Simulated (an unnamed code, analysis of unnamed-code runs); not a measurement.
# Charge state +1 of V_Br in LiBr (Fm-3m), part 2 of 2

Wanted: the geometry of V_Br at charge +1 in LiBr (Fm-3m), and the states that it brings. We take a cell of 54 host atoms with 1 Br taken out.

unnamed code; plane-wave PAW DFT, LDA; relaxation and single points of a defect supercell at fixed charge in a uniform background.

So far: Set-up; Relaxing the atoms, LDA.

**3. Levels and charges at this geometry**

Level of this step: plane-wave PAW DFT, LDA; single point of a charged defect supercell on the structure relaxed with LDA (unnamed code).

Defect states can disperse in a cell of this size, so the energy is taken again at a 2×2×2 shifted mesh, on the relaxed structure. This run also reports how far each state near the gap is spread.

The sampling is now a 2×2×2 shifted mesh.

File qp1.point/input.yaml:

```yaml
crystal:
  checkpoint: "../qp1.relax_smeared.run"
  host: checkpoint
total_charge: 1
basis:
  ecutwfc: 420
  xc_grid: 2
hamiltonian:
  xc: lda
kpoints:
  mp_grid: { grid: [2, 2, 2], shift: [0.5, 0.5, 0.5] }
scf:
  occupations: { method: fermi_dirac, width: 0.01 }
  max_iter: 60
output:
  forces: true
  eigenvalues: true
  charged_corrections:
    epsilon: 3.56
    static_epsilon: 12.63
    defect_position: [0.5, 0.5, 0.5]
  eigenstates: { localisation: true }
  populations: true
  band_densities: [{ bands: [v1, v1] }, { bands: [c1, c1] }]
  write_density: true
  write_potential: true
  volumetric_format: npy
  elf: true
checkpoint:
  write: "../qp1.point.run"
  compress: false
  write_wavefunctions: false
  write_every: 100000
```

Started as:

```sh
$ dft run input.yaml --threads 4 --pin off --max-ram 7536MiB --backend cpu --events-out ev --progress --plain --runs-dir out
```

Numbers of over 12 decimals in the logs are rounded to 6 here.

Output:

```text
[...]
crystal.checkpoint: the structure is that of <dir>, a `relax` run, at its step 5: its result, under lda at a charge of 1 e; 53 atoms read, 0 with a starting moment; no density is read with it (checkpoint.read); crystal.structure_sha256 for this input is
[...]
Crystal: 53 atoms, lattice volume = 1010.775 Å³
Basis set: ecut = 420 eV, 19795 PW (Γ), exchange–correlation on 160×160×160 points (8 copies of the dense FFT grid, shifted against one another)
Bands: 184, of which v1, the nominal top of the filled ones, is band 131 counted from 1 (130 counted from 0)
Symmetry: 1 space group operations
[...]
k-points: 4 of 8 (time reversal used)
[...]
SCF iter   1: F=—  HF=-75572.943021 eV  |F-HF|=—  |Δ(HF+E_count)|=         —  Δρ=4.50e-3  dr2=1.31e-1  ethr=1.77e-3  ⟨swp⟩=8.8  Hψ=3959  notcnv=0  defer=109
[...]
SCF iter   8: F=-75572.821974 eV  HF=-75572.821974 eV  |F-HF|=3.49e-10  |Δ(HF+E_count)|=   1.00e-9  Δρ=4.13e-7  dr2=2.95e-9  ethr=3.82e-11  ⟨swp⟩=24.0  Hψ=7300  notcnv=0
SCF 1 converged in 8 iterations: F = -75572.821974 eV  dr2 = 2.95e-9
[...]
SCF converged after 8 iterations
Free energy (F): -75572.821974 eV
[...]
Internal energy: -75572.821974 eV  (E = F + TS)
E sigma→0 (E₀):  -75572.821974 eV
Fermi energy:    4.665880 eV
[...]
--- Forces (eV/Å), atoms counted from 1 ---
  atom   1  Li     0.00036215    -0.00033791    -0.00009258
  atom   2  Br    -0.00124710    -0.00216462    -0.00128805
  [... 19 atoms left out ...]
  atom  22  Br    -0.01089871    -0.00053677    -0.01195318
  [... 5 atoms left out ...]
  atom  28  Li    -0.00058940     0.00091448     0.02197290
  [... 3 atoms left out ...]
  atom  32  Li    -0.00118691     0.02187194    -0.00053890
  [... 1 atom left out ...]
  atom  34  Li    -0.02164207    -0.00004441    -0.00039172
  [... 4 atoms left out ...]
  atom  39  Br    -0.00978493     0.00981547     0.00027646
  [... 3 atoms left out ...]
  atom  43  Br    -0.01043623     0.00013672     0.01188431
  atom  44  Li     0.02154876    -0.00031316    -0.00066962
  atom  45  Br     0.00042367     0.01101765     0.01056335
  atom  46  Li     0.00049812    -0.02171271     0.00086758
  [... 3 atoms left out ...]
  atom  50  Li    -0.00017930    -0.00032502    -0.02199024
  [... 3 atoms left out ...]
  max |Σ_I F_I| component: 2.26e-7 eV/Å
--- Charged-cell corrections in eV (Makov–Payne, q = +1.000 e, ε = 3.560 of the electrons, 12.630 with the ions) ---
[...]
E_corr1          = +0.582049  (monopole, q²α_M/2εL)
  F Makov-Payne    = n/a  (the rows are of the electrons' constant alone; dft place-levels tells what screens the charge)
[...]
--- Band table (eV) ---
[...]
[... further k-points left out ...]
--- Löwdin populations: 53 sites ---
  site symbol       q [e]
     0     Li      2.3917
     1     Br      7.5250
  [... 19 atoms left out ...]
    21     Br      7.5243
  [... 5 atoms left out ...]
    27     Li      2.3709
  [... 3 atoms left out ...]
    31     Li      2.3708
  [... 1 atom left out ...]
    33     Li      2.3708
  [... 4 atoms left out ...]
    38     Br      7.5243
  [... 3 atoms left out ...]
    42     Br      7.5242
    43     Li      2.3708
    44     Br      7.5243
    45     Li      2.3708
  [... 3 atoms left out ...]
    49     Li      2.3708
  [... 3 atoms left out ...]
  spilling = 0.007659 (of n_electrons = 262.000000)
--- Band densities, each state counted as filled ---
  window                                       electrons  max residual (eV)  cut levels
  bands: [v1, v1]                               2.000000             2.9e-9           1
  bands: [c1, c1]                               2.000000             2.3e-4           0
```

Run time: 39 s. Hardware: 4 threads of Intel Xeon Platinum 8259CL at 2.50GHz (Skylake/Cascade Lake), shared host; peak memory 3.5 GiB.

The column dr2 measures how far the density is from self-consistency, as an energy; F and HF (Harris–Foulkes) agree once it is small.

Under LDA at a 2×2×2 shifted mesh the largest force component on this structure is 0.02 eV/Å.

From eigenstates.tsv, first k-point; energies on the run's zero. The participation number counts the atoms that a state is spread over, of 53; bands count from 0.

```
spin  band  energy (eV)  occupation  participation  largest share on  share
both   125        2.312        2.00           20.1              Br20   0.09
both   126        2.336        2.00           27.0              Br39   0.06
both   127        2.356        2.00           26.9               Br2   0.06
both   128        2.357        2.00           27.0               Br2   0.06
both   129        2.482        2.00           28.7               Br4   0.05
both   130        2.482        2.00           28.7              Br20   0.05
both   131        6.831        0.00           15.8              Li28   0.10
both   132        8.067        0.00           47.4              Li11   0.03
both   133        8.229        0.00           51.2               Li9   0.02
both   134        8.448        0.00           46.5              Li32   0.03
both   135        8.535        0.00           50.8              Br43   0.03
```

Under LDA at the first k-point of a 2×2×2 shifted mesh, the highest filled state is spread over 29 of 53 atoms, and the lowest empty one, 4.35 eV above it, is spread over 16 of 53 atoms.

Valence electrons by atom (Löwdin), nearest atoms first, with the excess over far atoms of the same element, which can also hold differences between inequivalent host sites (the log counts sites from 0):

| atom | distance from the centre (Å) | electrons | excess |
| --- | --- | --- | --- |
| Li46 | 2.92 | 2.371 | -0.013 |
| Li44 | 2.92 | 2.371 | -0.013 |
| Li50 | 2.92 | 2.371 | -0.013 |
| Li28 | 2.93 | 2.371 | -0.013 |
| Li34 | 2.93 | 2.371 | -0.013 |
| Li32 | 2.93 | 2.371 | -0.013 |
| Br45 | 3.68 | 7.524 | -0.003 |
| Br39 | 3.68 | 7.524 | -0.003 |

Smooth density of the highest filled band in the ac plane at fractional y = 0.500, through the centre, with atoms of Br within 0.45 Å of it.

Ten even steps from '0' (-0.28 × 1e-2 Å⁻³) to '9' (1.72 × 1e-2 Å⁻³), each cell a mean:
```
11111111111122211111111222111111
11233221111234431111112455321111
12344442111247952111112478532111
11243024211125730332111244103311
11234224421112311784211122137631
11123444421111113785311112358742
11111223221111112343211111123432
11111111111111111122111111111111
12222111111111111111111222111111
12466421111111111111112466421111
12489631111111111111112489631111
11233002211111111111111233002211
11111256421111111111111111256421
11112479632111111111111112479632
11111234421111111111111111234431
11111112211111111111111111112211
12222111111122211111111222111111
12454211111235632111112333321111
12588422111237952211112344343211
12353023211124620342111243024321
11122157521112212795211134324321
11112368631111113675311112344321
11111234321111111233211111122211
11111111211111111111111111111111
```
Columns run along a (11.3 Å), rows up along c (11.3 Å). Atoms in or near the plane, at fractional coordinates: Br at (0.17, 0.17), Br at (0.17, 0.50), Br at (0.17, 0.83), Br at (0.50, 0.17), Br at (0.50, 0.83), Br at (0.83, 0.17), Br at (0.83, 0.50), Br at (0.83, 0.83).

Smooth density of the lowest empty band in the ac plane at fractional y = 0.500, through the centre, with atoms of Br within 0.45 Å of it.

Values in units of 1e-2 Å⁻³, 13 rows by 16 columns, each cell a mean:
```
0.5 0.6 0.2 0.0 0.0 0.0 0.2 0.6 0.6 0.4 0.1 0.0 0.0 0.0 0.1 0.3
0.2 0.6 0.4 0.2 0.1 0.0 0.2 0.4 0.6 0.3 0.1 0.0 0.1 0.0 0.0 0.1
0.0 0.0 0.3 0.8 0.2 0.1 0.1 0.6 0.5 0.2 0.0 0.0 0.0 0.0 0.1 0.0
0.0 0.0 0.1 0.2 0.3 0.9 1.2 0.8 0.4 0.2 0.0 0.0 0.0 0.0 0.0 0.0
0.1 0.0 0.0 0.1 0.9 2.1 2.9 2.9 2.1 1.0 0.2 0.0 0.0 0.1 0.1 0.1
0.4 0.3 0.4 0.3 0.9 2.6 3.8 4.2 3.9 2.9 1.2 0.2 0.5 0.2 0.4 0.4
0.6 0.7 0.4 0.7 0.4 1.8 3.5 4.3 4.4 3.9 2.5 0.7 0.6 0.3 0.7 0.6
0.3 0.3 0.2 0.3 0.2 0.6 2.1 3.4 4.0 3.8 2.9 1.4 0.2 0.3 0.2 0.3
0.1 0.1 0.1 0.0 0.0 0.1 0.4 1.3 2.3 2.6 2.1 1.0 0.2 0.0 0.0 0.0
0.0 0.0 0.0 0.0 0.0 0.0 0.2 0.5 0.4 0.7 0.7 0.2 0.4 0.3 0.0 0.0
0.0 0.0 0.0 0.1 0.0 0.0 0.1 0.3 0.6 0.3 0.1 0.1 0.7 0.3 0.1 0.0
0.2 0.1 0.0 0.1 0.0 0.1 0.2 0.6 0.6 0.2 0.0 0.0 0.1 0.3 0.8 0.4
0.4 0.2 0.1 0.0 0.0 0.1 0.3 0.5 0.6 0.3 0.1 0.0 0.0 0.1 0.4 0.5
```
Columns run along a (11.3 Å), rows up along c (11.3 Å). Atoms in or near the plane, at fractional coordinates: Br at (0.17, 0.17), Br at (0.17, 0.50), Br at (0.17, 0.83), Br at (0.50, 0.17), Br at (0.50, 0.83), Br at (0.83, 0.17), Br at (0.83, 0.50), Br at (0.83, 0.83).

Valence density in the ac plane at fractional y = 0.500, through the centre, with atoms of Br within 0.45 Å of it. It is the smooth field of the valence electrons, not physical close to the nuclei.

Values in e/Å³, 13 rows by 16 columns, each cell a mean:
```
0.1 0.3 0.3 0.1 0.0 0.1 0.2 0.3 0.2 0.1 0.1 0.2 0.4 0.3 0.1 0.0
0.1 0.8 0.9 0.7 0.2 0.1 0.6 1.0 0.8 0.3 0.1 0.3 1.0 0.8 0.6 0.1
0.1 0.4 0.8 0.9 0.6 0.1 0.3 0.8 0.8 0.8 0.1 0.1 0.7 0.8 1.0 0.3
0.1 0.1 0.3 0.6 0.4 0.1 0.0 0.2 0.5 0.4 0.1 0.0 0.1 0.4 0.5 0.2
0.1 0.2 0.2 0.1 0.1 0.0 0.0 0.0 0.0 0.1 0.1 0.1 0.2 0.1 0.1 0.1
0.2 0.7 0.9 0.6 0.1 0.0 0.0 0.0 0.0 0.0 0.1 0.4 0.9 0.8 0.3 0.1
0.1 0.6 0.7 0.9 0.5 0.1 0.0 0.0 0.0 0.0 0.0 0.2 0.9 0.6 0.9 0.2
0.1 0.1 0.5 0.8 0.5 0.1 0.0 0.0 0.0 0.0 0.0 0.0 0.3 0.7 0.7 0.2
0.1 0.1 0.1 0.1 0.1 0.1 0.1 0.1 0.0 0.0 0.0 0.1 0.1 0.1 0.1 0.1
0.2 0.6 0.7 0.3 0.1 0.1 0.5 0.8 0.5 0.1 0.1 0.3 0.8 0.6 0.2 0.1
0.1 0.8 0.7 0.9 0.3 0.1 0.5 0.9 0.7 0.6 0.1 0.3 0.9 0.6 0.8 0.1
0.1 0.2 0.8 1.0 0.5 0.1 0.1 0.6 0.9 0.7 0.2 0.1 0.4 0.9 0.9 0.2
0.1 0.1 0.1 0.2 0.2 0.1 0.0 0.1 0.2 0.2 0.1 0.1 0.1 0.1 0.2 0.1
```
Columns run along a (11.3 Å), rows up along c (11.3 Å). Atoms in or near the plane, at fractional coordinates: Br at (0.17, 0.17), Br at (0.17, 0.50), Br at (0.17, 0.83), Br at (0.50, 0.17), Br at (0.50, 0.83), Br at (0.83, 0.17), Br at (0.83, 0.50), Br at (0.83, 0.83).

From the caveats of place-levels on the LDA run of this state at a 2×2×2 shifted mesh, each cut to its opening words:

- charge +1: its alignment with the host at atomic sites is doubtful: the cell is too small to show whether the defect's potential has decayed: take a larger one

**4. Summary of results**

```yaml
charge: +1
total_moment: none, the run has no spin polarisation
energy_gained_in_the_first_finished_relaxation_of_this_state_as_set_up: 0.82 eV, from the randomly displaced start
largest_displacement_from_the_ideal_sites: 0.27 Å
atoms_nearest_to_the_centre: Li 2.92, Li 2.92, Li 2.92, Li 2.93, Li 2.93, Li 2.93 Å
correction_by_place_levels_image_charge_and_alignment_lda: -0.09 eV
highest_filled_state_at_the_first_k_point: spread over 29 of 53 atoms
lowest_empty_state_at_the_first_k_point: 4.35 eV above it, spread over 16 of 53 atoms
```

**Reading.** At charge +1 the cell relaxes by 0.82 eV from its start (a figure that depends in part on that start) in its first finished relaxation; after the last one (LDA) atoms stand up to 0.27 Å from the ideal sites; at the first k-point the highest filled state is spread over 29 of 53 atoms and the lowest empty one lies 4.35 eV above it. place-levels (LDA) holds charge +1 at 0 μB, and puts (+1/0) at 3.88 eV above the valence top, with a gap of 5.14 eV. The energy fell by 0.818 eV from the randomly displaced start; against the sites as typed, Li44 ends farthest off, by 0.27 Å, once the mean shift is taken out. Against a neutral run at the same places, place-levels reads the difference in charge as narrow (0.75 Å where it is widest against the cell, wide from 1.59 Å); the carrier so read can be that of either run. Keep in mind: LDA makes the gap too small and tends to spread out bound carriers.

[Logs are printed without paths, hosts, clocks, repeated set-up lines and the standing remarks that a program may print on its own settings, such as how far it seeks lower states.]

[Hosts, paths, dates, database ids (printed as entryN), source tags and the programs' standing remarks are cut or masked in the printed files.]

[A defect's name tells the site on which it was built; relaxed atoms can leave that site.]

[For some hosts the program warned that the k-mesh of the response run may be too coarse for force constants and the static dielectric constant; such warnings are not shown here.]
